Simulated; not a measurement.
# H_i (antibonding, by P) in BP (F-43m), charge 0

Aim: the structure, spin and electronic states of H_i (antibonding, by P) in BP (F-43m) with charge 0. The model is a cell of 54 host atoms with 1 H put in.

Method: plane-wave PAW DFT, r2SCAN and PBEsol; relaxation and single points of a defect supercell.

## (1) The starting structure

The cell holds 55 atoms: 27 B, 27 P and 1 H. Its edges and angles: a = 9.623 Å, b = 9.623 Å, c = 9.623 Å, α = 60.0°, β = 60.0°, γ = 60.0°. It derives from BP (space group F-43m). Nearest the centre at fractional (0.189, 0.523, 0.523): H55 at 0.00 Å, P10 at 1.43 Å, B17 at 2.01 Å, B29 at 2.01 Å, B33 at 2.01 Å, P46 at 2.20 Å, P4 at 2.20 Å, P8 at 2.20 Å.

Known beforehand: the electronic dielectric constant, 9.31, and the static one, 9.42, computed on the host (DFPT, PBEsol, on the r2SCAN cell), and a cell off the functional's own equilibrium shifts the ionic part.

The cell's shortest repeat is 9.6 Å.

The run is spin-polarised, with the moment locked to 1 μB.

## (2) Geometry, r2SCAN

Random displacements of about 0.05 Å break the site symmetry at the start, so that the relaxation can reach a distorted minimum if there is one. Forces are taken on a 2×2×2 shifted mesh. The electron count is odd, so at least one spin is unpaired; this run locks the moment at 1 μB.

Contents of q0_M1.relax/input.yaml:

```yaml
crystal:
  lattice:
    - [0.0, 6.8048027, 6.8048027]
    - [6.8048027, 0.0, 6.8048027]
    - [6.8048027, 6.8048027, 0.0]
  atoms:
    - { symbol: B, position: [0.0, 0.0, 0.0] }
    - { symbol: P, position: [0.25, 0.25, 0.25] }
    - { symbol: B, position: [0.0, 0.0, 0.33333333] }
    - { symbol: P, position: [0.25, 0.25, 0.58333333] }
    - { symbol: B, position: [0.0, 0.0, 0.66666667] }
    - { symbol: P, position: [0.25, 0.25, 0.91666667] }
    - { symbol: B, position: [0.0, 0.33333333, 0.0] }
    - { symbol: P, position: [0.25, 0.58333333, 0.25] }
    - { symbol: B, position: [0.0, 0.33333333, 0.33333333] }
    - { symbol: P, position: [0.25, 0.58333333, 0.58333333] }
    - { symbol: B, position: [0.0, 0.33333333, 0.66666667] }
    - { symbol: P, position: [0.25, 0.58333333, 0.91666667] }
    - { symbol: B, position: [0.0, 0.66666667, 0.0] }
    - { symbol: P, position: [0.25, 0.91666667, 0.25] }
    - { symbol: B, position: [0.0, 0.66666667, 0.33333333] }
    - { symbol: P, position: [0.25, 0.91666667, 0.58333333] }
    - { symbol: B, position: [0.0, 0.66666667, 0.66666667] }
    - { symbol: P, position: [0.25, 0.91666667, 0.91666667] }
    - { symbol: B, position: [0.33333333, 0.0, 0.0] }
    - { symbol: P, position: [0.58333333, 0.25, 0.25] }
    - { symbol: B, position: [0.33333333, 0.0, 0.33333333] }
    - { symbol: P, position: [0.58333333, 0.25, 0.58333333] }
    - { symbol: B, position: [0.33333333, 0.0, 0.66666667] }
    - { symbol: P, position: [0.58333333, 0.25, 0.91666667] }
    - { symbol: B, position: [0.33333333, 0.33333333, 0.0] }
    - { symbol: P, position: [0.58333333, 0.58333333, 0.25] }
    - { symbol: B, position: [0.33333333, 0.33333333, 0.33333333] }
    - { symbol: P, position: [0.58333333, 0.58333333, 0.58333333] }
    - { symbol: B, position: [0.33333333, 0.33333333, 0.66666667] }
    - { symbol: P, position: [0.58333333, 0.58333333, 0.91666667] }
    - { symbol: B, position: [0.33333333, 0.66666667, 0.0] }
    - { symbol: P, position: [0.58333333, 0.91666667, 0.25] }
    - { symbol: B, position: [0.33333333, 0.66666667, 0.33333333] }
    - { symbol: P, position: [0.58333333, 0.91666667, 0.58333333] }
    - { symbol: B, position: [0.33333333, 0.66666667, 0.66666667] }
    - { symbol: P, position: [0.58333333, 0.91666667, 0.91666667] }
    - { symbol: B, position: [0.66666667, 0.0, 0.0] }
    - { symbol: P, position: [0.91666667, 0.25, 0.25] }
    - { symbol: B, position: [0.66666667, 0.0, 0.33333333] }
    - { symbol: P, position: [0.91666667, 0.25, 0.58333333] }
    - { symbol: B, position: [0.66666667, 0.0, 0.66666667] }
    - { symbol: P, position: [0.91666667, 0.25, 0.91666667] }
    - { symbol: B, position: [0.66666667, 0.33333333, 0.0] }
    - { symbol: P, position: [0.91666667, 0.58333333, 0.25] }
    - { symbol: B, position: [0.66666667, 0.33333333, 0.33333333] }
    - { symbol: P, position: [0.91666667, 0.58333333, 0.58333333] }
    - { symbol: B, position: [0.66666667, 0.33333333, 0.66666667] }
    - { symbol: P, position: [0.91666667, 0.58333333, 0.91666667] }
    - { symbol: B, position: [0.66666667, 0.66666667, 0.0] }
    - { symbol: P, position: [0.91666667, 0.91666667, 0.25] }
    - { symbol: B, position: [0.66666667, 0.66666667, 0.33333333] }
    - { symbol: P, position: [0.91666667, 0.91666667, 0.58333333] }
    - { symbol: B, position: [0.66666667, 0.66666667, 0.66666667] }
    - { symbol: P, position: [0.91666667, 0.91666667, 0.91666667] }
    - { symbol: H, position: [0.189277, 0.522611, 0.522611] }
  host:
    repeats: [3, 3, 3]
    atoms:
      - { symbol: B, position: [0.0, 0.0, 0.0] }
      - { symbol: P, position: [0.75, 0.75, 0.75] }
basis:
  ecutwfc: 500
  xc_grid: 2
hamiltonian:
  xc: r2scan
kpoints:
  mp_grid: { grid: [2, 2, 2], shift: [0.5, 0.5, 0.5] }
magnetization:
  spin_polarized: true
  initial_magnetization: 1
  spin_locking: { lock_magnetization: hard }
scf:
  occupations: { method: fixed }
  max_iter: 60
output:
  forces: true
  charged_corrections:
    epsilon: 9.31
    static_epsilon: 9.42
    defect_position: [0.189277, 0.522611, 0.522611]
relax:
  f_tol: 0.02
  max_steps: 80
  random_displacement: { amplitude: 0.05, seed: 8337 }
checkpoint:
  write: "../q0_M1.relax.run"
  compress: false
  write_wavefunctions: true
  write_every: 100000
```

Command:

```sh
dft run input.yaml --threads 4 --pin off --max-ram 7536MiB --backend cpu --events-out ev --progress --plain --runs-dir out
```

Numbers of over 12 decimals in the logs are rounded to 6 here.

Log:

```text
[... repeated set-up lines and file paths are left out, and long positions are rounded to six places ...]
Warning: This run holds its total moment fixed (magnetization.spin_locking.lock_magnetization: hard) and mixes its density by anderson or broyden (scf.mixing.algorithm, typed or taken by auto). [...]
Engine: dft, aarch64-unknown-linux-gnu
Pseudopotentials: kind: paw
Pseudopotential: B, paw, valence charge 3, recommended cutoff 500 eV (meta_gga), B.paw
Pseudopotential: P, paw, valence charge 5, recommended cutoff 500 eV (meta_gga), P.paw
Pseudopotential: H, paw, valence charge 1, recommended cutoff 500 eV (meta_gga), H.paw
Functional definition: r2SCAN
  parameter k0 = 0.174
  parameter k1 = 0.065
  parameter a1 = 4.9479
  exchange = r2scan_x(k0 = k0, k1 = k1, a1 = a1)
  correlation = r2scan_c
Crystal: 55 atoms, lattice volume = 630.197 Å³
Basis set: ecut = 500 eV, 16049 PW (Γ), exchange–correlation on 144×144×144 points (8 copies of the dense FFT grid, shifted against one another)
Bands: 164, of which v1, the nominal top of the filled ones, is band 109 counted from 1 (108 counted from 0)
Symmetry: 1 space group operations
k-points: 4 of 8 (time reversal used)
Non-local potential: B, projectors of the file, l = 0: 2, l = 1: 2, l = 2: 1
Non-local potential: P, projectors of the file, l = 0: 2, l = 1: 2, l = 2: 2
Non-local potential: H, projectors of the file, l = 0: 2, l = 1: 1
PAW form: soft (Blöchl's): semilocal exchange-correlation on the pseudo side does not see the compensation charge
PAW frozen core: B, regenerated for the run's functional (the file was generated under x = pbe(κ = 0.804, μ = 0.219515), c = pbe(β = 0.066725))
PAW frozen core: P, regenerated for the run's functional (the file was generated under x = pbe(κ = 0.804, μ = 0.219515), c = pbe(β = 0.066725))
PAW one-centre angular grid: B, 302 points (default); XC on 160 Gauss nodes
PAW one-centre angular grid: P, 302 points (default); XC on 160 Gauss nodes
PAW one-centre angular grid: H, 302 points (default); XC on 160 Gauss nodes
Initial density: superposition of atomic densities (chi_scale 0.1, normalization cell)
Starting moments: Σ|m| = 1 μB on 55 of 55 sites
Initial wavefunctions: pseudopotential atomic-orbital guess
Functional: x = r2scan, c = r2scan; τ floored in thin density (d = 2e-4 eV/Å³)
SCF iter   1: F=—  HF=-24771.980209 eV  |F-HF|=—  |Δ(HF+E_count)|=         —  Δρ=4.35e-2 (↑4.35e-2 ↓4.28e-2)  dr2=4.85e1  dr2_τ=1.39e0  dr2_m=8.19e-2  M=1.000 μB ∫|m|=1.004 μB  β_m=1.20  ethr=3.10e-3  ⟨swp⟩=5.8  Hψ=4660  notcnv=0  defer=406
preconditioner: auto → Resta (q_TF=auto, 2.284 Å⁻¹)  ε∞=4.5  [insulator: Δε(μ)=0.365 eV  Ē_g=11.707 eV  n_scr=136 (ndim 8)  ℏωp=21.8 eV  f_vac=0.000  ε∞_Penn≈4.5]
spin=Collinear: Resta preconditioning applied to the charge; magnetization (m = ρ↑ − ρ↓) channel mixes plain (no charge-response kernel on spin).
SCF iter   2: F=—  HF=-24765.268036 eV  |F-HF|=—  |Δ(HF+E_count)|=    6.71e0  Δρ=2.99e-2 (↑2.99e-2 ↓2.97e-2)  dr2=2.19e1  dr2_τ=4.03e-2  dr2_m=3.47e-3  M=1.000 μB ∫|m|=1.122 μB  β_m=1.20  ethr=3.10e-3  ⟨swp⟩=2.5  Hψ=2258  notcnv=0  defer=406  κ⁻¹=1.0e0(r=1)
SCF iter   3: F=—  HF=-24761.868043 eV  |F-HF|=—  |Δ(HF+E_count)|=    3.40e0  Δρ=1.04e-2 (↑1.02e-2 ↓1.04e-2)  dr2=2.39e0  dr2_τ=9.38e-3  dr2_m=3.92e-3  M=1.000 μB ∫|m|=1.239 μB  β_m=1.20  ethr=3.10e-3  ⟨swp⟩=2.5  Hψ=1860  notcnv=0  defer=398  κ⁻¹=5.7e-2(r=2)
SCF iter   4: F=—  HF=-24761.847609 eV  |F-HF|=—  |Δ(HF+E_count)|=   2.04e-2  Δρ=5.08e-3 (↑5.08e-3 ↓5.07e-3)  dr2=6.57e-1  dr2_τ=1.67e-3  dr2_m=4.35e-4  M=1.000 μB ∫|m|=1.188 μB  β_m=1.20  ethr=1.10e-3  ⟨swp⟩=3.0  Hψ=1659  notcnv=0  defer=425  κ⁻¹=7.4e-3(r=3)
SCF iter   5: F=—  HF=-24761.813064 eV  |F-HF|=—  |Δ(HF+E_count)|=   3.45e-2  Δρ=1.09e-3 (↑1.06e-3 ↓1.09e-3)  dr2=1.32e-2  dr2_τ=4.80e-4  dr2_m=1.34e-3  M=1.000 μB ∫|m|=1.124 μB  β_m=1.20  ethr=3.03e-4  ⟨swp⟩=2.9  Hψ=1963  notcnv=0  defer=427  κ⁻¹=2.0e-4(r=4)
SCF iter   6: F=—  HF=-24761.820924 eV  |F-HF|=—  |Δ(HF+E_count)|=   7.86e-3  Δρ=6.61e-4 (↑6.61e-4 ↓6.54e-4)  dr2=5.20e-3  dr2_τ=2.23e-4  dr2_m=4.27e-5  M=1.000 μB ∫|m|=1.157 μB  β_m=1.20  ethr=6.07e-6  ⟨swp⟩=3.5  Hψ=1894  notcnv=0  defer=428  κ⁻¹=8.8e-5(r=5)
SCF iter   7: F=—  HF=-24761.822730 eV  |F-HF|=—  |Δ(HF+E_count)|=   1.81e-3  Δρ=3.45e-4 (↑3.44e-4 ↓3.45e-4)  dr2=1.27e-3  dr2_τ=4.54e-5  dr2_m=3.21e-5  M=1.000 μB ∫|m|=1.164 μB  β_m=1.20  ethr=2.40e-6  ⟨swp⟩=2.6  Hψ=1890  notcnv=0  defer=428  κ⁻¹=3.7e-5(r=6)
SCF iter   8: F=—  HF=-24761.823837 eV  |F-HF|=—  |Δ(HF+E_count)|=   1.11e-3  Δρ=6.36e-5 (↑6.27e-5 ↓6.36e-5)  dr2=6.86e-5  dr2_τ=8.81e-7  dr2_m=2.07e-6  M=1.000 μB ∫|m|=1.160 μB  β_m=1.20  ethr=5.84e-7  ⟨swp⟩=2.0  Hψ=1816  notcnv=0  defer=428  κ⁻¹=2.1e-6(r=7)
SCF iter   9: F=—  HF=-24761.823843 eV  |F-HF|=—  |Δ(HF+E_count)|=   5.35e-6  Δρ=2.33e-5 (↑2.30e-5 ↓2.33e-5)  dr2=9.98e-6  dr2_τ=3.33e-7  dr2_m=1.45e-7  M=1.000 μB ∫|m|=1.158 μB  β_m=1.20  ethr=4.61e-9  ⟨swp⟩=3.0  Hψ=4138  notcnv=0  κ⁻¹=5.2e-7(r=8)
SCF iter  10: F=—  HF=-24761.823829 eV  |F-HF|=—  |Δ(HF+E_count)|=   1.32e-5  Δρ=8.92e-6 (↑8.92e-6 ↓8.90e-6)  dr2=8.10e-7  dr2_τ=1.11e-7  dr2_m=8.06e-8  M=1.000 μB ∫|m|=1.157 μB  β_m=1.20  ethr=4.60e-9  ⟨swp⟩=4.0  Hψ=3103  notcnv=0  κ⁻¹=7.8e-8(r=8)
SCF iter  11: F=-24761.823827 eV  HF=-24761.823827 eV  |F-HF|=6.04e-7  |Δ(HF+E_count)|=   2.04e-6  Δρ=4.50e-6 (↑4.50e-6 ↓4.21e-6)  dr2=2.15e-7  dr2_τ=2.97e-8  dr2_m=5.41e-9  M=1.000 μB ∫|m|=1.157 μB  ethr=3.73e-10  ⟨swp⟩=3.0  Hψ=3080  notcnv=0
SCF 1 converged in 11 iterations: F = -24761.823827 eV  dr2 = 2.15e-7
  greatest PAW one-centre occupation: 0.776 electrons in one spin orbital (limit 2), on the P atom at site 7 (counted from 0), in its partial waves of l = 0
relax step   1: F+E_penalty+E_count = -24761.82382681 eV  Δ(F+E_penalty+E_count) = +0.000e0 eV  max|allowed force component| = 1.613e0 eV/Å  Δτ_max = 0.0000 Å  (11 SCF iters, dr2 threshold 1.00e-5 eV, accepted)
[... the SCF cycles and remarks between the steps are left out from here to the last step ...]
relax step   2: F+E_penalty+E_count = -24763.11765564 eV  Δ(F+E_penalty+E_count) = -1.294e0 eV  max|allowed force component| = 7.681e-1 eV/Å  Δτ_max = 0.1360 Å  (7 SCF iters, dr2 threshold 1.00e-4 eV, accepted)
relax step   3: F+E_penalty+E_count = -24763.51279804 eV  Δ(F+E_penalty+E_count) = -3.951e-1 eV  max|allowed force component| = 2.120e-1 eV/Å  Δτ_max = 0.2000 Å  (7 SCF iters, dr2 threshold 3.69e-5 eV, accepted)
relax step   4: F+E_penalty+E_count = -24763.53352155 eV  Δ(F+E_penalty+E_count) = -2.072e-2 eV  max|allowed force component| = 2.547e-2 eV/Å  Δτ_max = 0.2000 Å  (9 SCF iters, dr2 threshold 3.43e-6 eV, accepted)
relax step   5: F+E_penalty+E_count = -24763.53264899 eV  Δ(F+E_penalty+E_count) = +8.726e-4 eV  max|allowed force component| = 5.444e-2 eV/Å  Δτ_max = 0.0528 Å  (9 SCF iters, rejected (line search))
SCF iter   1: F=—  HF=-24763.526177 eV  |F-HF|=—  |Δ(HF+E_count)|=         —  Δρ=9.59e-4 (↑9.59e-4 ↓5.10e-4)  dr2=4.02e-3  dr2_τ=2.72e-4  dr2_m=2.16e-3  M=1.000 μB ∫|m|=1.175 μB  β_m=1.20  ethr=1.91e-5  ⟨swp⟩=6.9  Hψ=2703  notcnv=0  defer=427
SCF iter   2: F=—  HF=-24763.533176 eV  |F-HF|=—  |Δ(HF+E_count)|=   7.00e-3  Δρ=3.70e-4 (↑3.70e-4 ↓3.19e-4)  dr2=1.97e-3  dr2_τ=4.53e-6  dr2_m=3.19e-5  M=1.000 μB ∫|m|=1.175 μB  β_m=1.20  ethr=1.85e-6  ⟨swp⟩=3.5  Hψ=2279  notcnv=0  defer=427  κ⁻¹=1.0e0(r=1)
SCF iter   3: F=—  HF=-24763.533403 eV  |F-HF|=—  |Δ(HF+E_count)|=   2.27e-4  Δρ=2.33e-4 (↑2.23e-4 ↓2.33e-4)  dr2=8.62e-4  dr2_τ=1.62e-6  dr2_m=2.36e-6  M=1.000 μB ∫|m|=1.175 μB  β_m=1.20  ethr=9.06e-7  ⟨swp⟩=2.1  Hψ=1725  notcnv=0  defer=415  κ⁻¹=8.7e-2(r=2)
SCF iter   4: F=—  HF=-24763.533712 eV  |F-HF|=—  |Δ(HF+E_count)|=   3.09e-4  Δρ=8.60e-5 (↑4.65e-5 ↓8.60e-5)  dr2=6.45e-5  dr2_τ=3.24e-7  dr2_m=6.29e-6  M=1.000 μB ∫|m|=1.175 μB  β_m=1.20  ethr=3.97e-7  ⟨swp⟩=2.0  Hψ=1808  notcnv=0  defer=402  κ⁻¹=1.6e-2(r=3)
SCF iter   5: F=—  HF=-24763.533643 eV  |F-HF|=—  |Δ(HF+E_count)|=   6.92e-5  Δρ=2.72e-5 (↑1.97e-5 ↓2.72e-5)  dr2=1.19e-5  dr2_τ=5.12e-8  dr2_m=2.81e-7  M=1.000 μB ∫|m|=1.175 μB  β_m=1.20  ethr=2.97e-8  ⟨swp⟩=2.6  Hψ=2003  notcnv=0  defer=399  κ⁻¹=2.9e-3(r=4)
SCF iter   6: F=—  HF=-24763.533651 eV  |F-HF|=—  |Δ(HF+E_count)|=   8.02e-6  Δρ=1.32e-5 (↑1.32e-5 ↓1.08e-5)  dr2=2.74e-6  dr2_τ=1.93e-8  dr2_m=4.54e-8  M=1.000 μB ∫|m|=1.175 μB  β_m=1.20  ethr=5.50e-9  ⟨swp⟩=2.5  Hψ=1807  notcnv=0  defer=399  κ⁻¹=6.5e-4(r=5)
SCF iter   7: F=—  HF=-24763.533652 eV  |F-HF|=—  |Δ(HF+E_count)|=   1.03e-6  Δρ=5.28e-6 (↑5.28e-6 ↓4.63e-6)  dr2=3.31e-7  dr2_τ=3.50e-9  dr2_m=1.38e-8  M=1.000 μB ∫|m|=1.175 μB  β_m=1.20  ethr=1.26e-9  ⟨swp⟩=2.0  Hψ=1782  notcnv=0  defer=399  κ⁻¹=6.3e-5(r=6)
SCF iter   8: F=—  HF=-24763.533652 eV  |F-HF|=—  |Δ(HF+E_count)|=   3.75e-7  Δρ=2.39e-6 (↑2.20e-6 ↓2.39e-6)  dr2=7.66e-8  dr2_τ=7.58e-10  dr2_m=1.11e-9  M=1.000 μB ∫|m|=1.175 μB  β_m=1.20  ethr=4.61e-11  ⟨swp⟩=5.0  Hψ=3755  notcnv=0  κ⁻¹=1.5e-5(r=7)
SCF iter   9: F=-24763.533652 eV  HF=-24763.533652 eV  |F-HF|=1.36e-8  |Δ(HF+E_count)|=   8.61e-8  Δρ=8.46e-7 (↑7.84e-7 ↓8.46e-7)  dr2=7.63e-9  dr2_τ=1.19e-10  dr2_m=5.67e-10  M=1.000 μB ∫|m|=1.175 μB  ethr=3.53e-11  ⟨swp⟩=4.0  Hψ=3123  notcnv=0
SCF 6 converged in 9 iterations: F = -24763.533652 eV  dr2 = 7.63e-9
relax step   6: F+E_penalty+E_count = -24763.53365205 eV  Δ(F+E_penalty+E_count) = -1.305e-4 eV  max|allowed force component| = 1.082e-2 eV/Å  Δτ_max = 0.0026 Å  (9 SCF iters, accepted)
NSCF: frozen V_eff on 4 k-points
the band table was solved once a step of the walk had ended and its energy, with any forces and stress, was formed, with the checks that follow a solve (7397 applications of the Hamiltonian). They found nothing against the state; [...]
iter 1 solved again at ethr=3.50e-12 eV; its pass at ethr=3.10e-3 eV (dr2=7.60e-9 eV) is discarded
SCF iter   1: F=—  HF=-24763.533652 eV  |F-HF|=—  |Δ(HF+E_count)|=         —  Δρ=8.45e-7 (↑7.83e-7 ↓8.45e-7)  dr2=7.60e-9  dr2_τ=1.19e-10  dr2_m=5.64e-10  M=1.000 μB ∫|m|=1.175 μB  β_m=1.20  ethr=3.50e-12  ⟨swp⟩=1.0  Hψ=3656  notcnv=0
SCF iter   2: F=-24763.533652 eV  HF=-24763.533652 eV  |F-HF|=6.68e-9  |Δ(HF+E_count)|=   9.11e-9  Δρ=5.86e-7 (↑5.74e-7 ↓5.86e-7)  dr2=4.37e-9  dr2_τ=5.14e-11  dr2_m=4.33e-11  M=1.000 μB ∫|m|=1.175 μB  ethr=3.50e-12  ⟨swp⟩=3.0  Hψ=2741  notcnv=0
SCF 7 converged in 2 iterations: F = -24763.533652 eV  dr2 = 4.37e-9
NSCF: frozen V_eff on 4 k-points
the band table was solved once a step of the walk had ended and its energy, with any forces and stress, was formed, with the checks that follow a solve (4759 applications of the Hamiltonian). They found nothing against the state; [...]
SCF converged after 2 iterations
Stability not checked: this state was not tested for a lower state beside it, because the mixer in use, unlike msr1, does not test its closes by its own steps (another_mixer; see scf.mixing.algorithm and scf.lower_state_search)
Magnetization: 1.0000 μB (109.0000 up, 108.0000 down)
Absolute magnetization: 1.1773 μB (∫|ρ↑−ρ↓|, with the PAW one-centre terms)
Spin contamination: 0.0072 ħ² per cell (⟨S²⟩ above its minimum at these occupations)
Per-site moments (μB) at R_I (Å): [(0.00124764, 0.809387), (0.00170745, 0.808200), (0.0023634, 0.810383), [... 52 left out ...]
Free energy (F): -24763.533652 eV
Harris-Foulkes:  -24763.533652 eV  (|F-HF|=6.68e-9)
Internal energy: -24763.533652 eV  (E = F + TS)
E sigma→0 (E₀):  -24763.533652 eV
Fermi energy:    9.045955 (↑ 9.023252, ↓ 9.045955) eV
--- Per-component energies (eV) ---
  E_band       = 525.605325
  E_kinetic    = 3297.508578
  E_local      = -1795.742417  (includes V_loc(G=0)·N_el)
  E_nonlocal   = 1194.097706
  E_hartree    = 458.769983
  E_xc         = -2469.976407
  E_vxc        = -2934.604300  (∫ρ·V_xc dr)
  E_paw        = -17707.949313  (= ΣΔE_a)
  E_vpaw       = -287.381031  (= ΣTr[D̂ρ^β])
  E_aug_tail   = -0.000410  (compensation charges beyond the density's cutoff)
  E_vtau       = 134.187230  (kinetic-family band-sum trace: ∫τ·v_τ [+ j·A + Jᵃ·Aᵃ] dr)
  E_ewald      = -7737.290699
  E_core_change = -2.950674  (= ΣΔE_core)
  E_smearing   = -0.000000  (= −TS)
  E_closure    = 0.000000  (closes the sum)
  Σ components = -24763.533652   (vs F -24763.533652, Δ=0.00e0)
--- Forces (eV/Å), atoms counted from 1 ---
  atom   1  B     -0.00399447    -0.00465577    -0.00523704
  atom   2  P      0.00413343     0.00655608     0.00694990
  [... 1 atom left out ...]
  atom   4  P      0.00507420     0.00976213     0.00523816
  [... 3 atoms left out ...]
  atom   8  P      0.00501064     0.00368430     0.01052738
  [... 1 atom left out ...]
  atom  10  P      0.00936152     0.00812922     0.00863633
  atom  11  B     -0.00642503    -0.00657871    -0.00269667
  [... 3 atoms left out ...]
  atom  15  B     -0.00635244    -0.00150932    -0.00631712
  [... 1 atom left out ...]
  atom  17  B     -0.00687647    -0.00865851    -0.00884158
  [... 11 atoms left out ...]
  atom  29  B     -0.00819830    -0.00555848    -0.00868854
  [... 3 atoms left out ...]
  atom  33  B     -0.00828496    -0.00815325    -0.00600857
  [... 12 atoms left out ...]
  atom  46  P      0.01075484     0.00468429     0.00551478
  [... 8 atoms left out ...]
  atom  55  H     -0.00115202    -0.00078805    -0.00046343
  max |Σ_I F_I| component: 5.72e-3 eV/Å
--- Band table (eV; the first three rows and the last of 8) ---
  k-point 0 ↑: bands = ["-6.9535", "-5.9302", "-5.3795", "-5.2007", [... 156 left out ...] "15.7342", "15.7342", "16.3661", "16.8382"]
  k-point 1 ↑: bands = ["-6.6165", "-6.2566", "-5.9065", "-5.6007", [... 156 left out ...] "15.7177", "15.8248", "15.8835", "15.8884"]
  [... further k-points left out ...]
--- Relaxed structure (6 steps of the walk, 5 accepted, 0 SCFs on fresh bases) ---
  F+E_penalty+E_count = -24763.53365205 eV   max|allowed force component| = 1.082e-2 eV/Å
  atoms:
    - { symbol: B, position: [0.000835, 2.976413526345592e-5, 0.000866] }
    - { symbol: P, position: [0.250837, 0.249781, 0.250621] }
    [... 1 atom left out ...]
    - { symbol: P, position: [0.250859, 0.249707, 0.584279] }
    [... 3 atoms left out ...]
    - { symbol: P, position: [0.250862, 0.583438, 0.250545] }
    [... 1 atom left out ...]
    - { symbol: P, position: [0.250703, 0.583278, 0.584117] }
    - { symbol: B, position: [-0.000425, 0.332152, 0.668849] }
    [... 3 atoms left out ...]
    - { symbol: B, position: [-0.000424, 0.668007, 0.332990] }
    [... 1 atom left out ...]
    - { symbol: B, position: [-0.000718, 0.668161, 0.669002] }
    [... 11 atoms left out ...]
    - { symbol: B, position: [0.335574, 0.331869, 0.668991] }
    [... 3 atoms left out ...]
    - { symbol: B, position: [0.335573, 0.668150, 0.332706] }
    [... 12 atoms left out ...]
    - { symbol: P, position: [0.917130, 0.583435, 0.584278] }
    [... 8 atoms left out ...]
    - { symbol: H, position: [0.168510, 0.501292, 0.502214] }
```

Elapsed: 7.1 min, on 4 threads of Arm Neoverse V1, shared host; peak memory 3.6 GiB.

[end of part 1 of 2]

[Logs are printed without paths, hosts, clocks, repeated set-up lines and the standing remarks that a program may print on its own settings, such as how far it seeks lower states.]

[Hosts, paths, dates, database ids (printed as entryN), source tags and the programs' standing remarks are cut or masked in the printed files.]

[A defect's name tells the site on which it was built; relaxed atoms can leave that site.]

[For some hosts the program warned that the k-mesh of the response run may be too coarse for force constants and the static dielectric constant; such warnings are not shown here.]
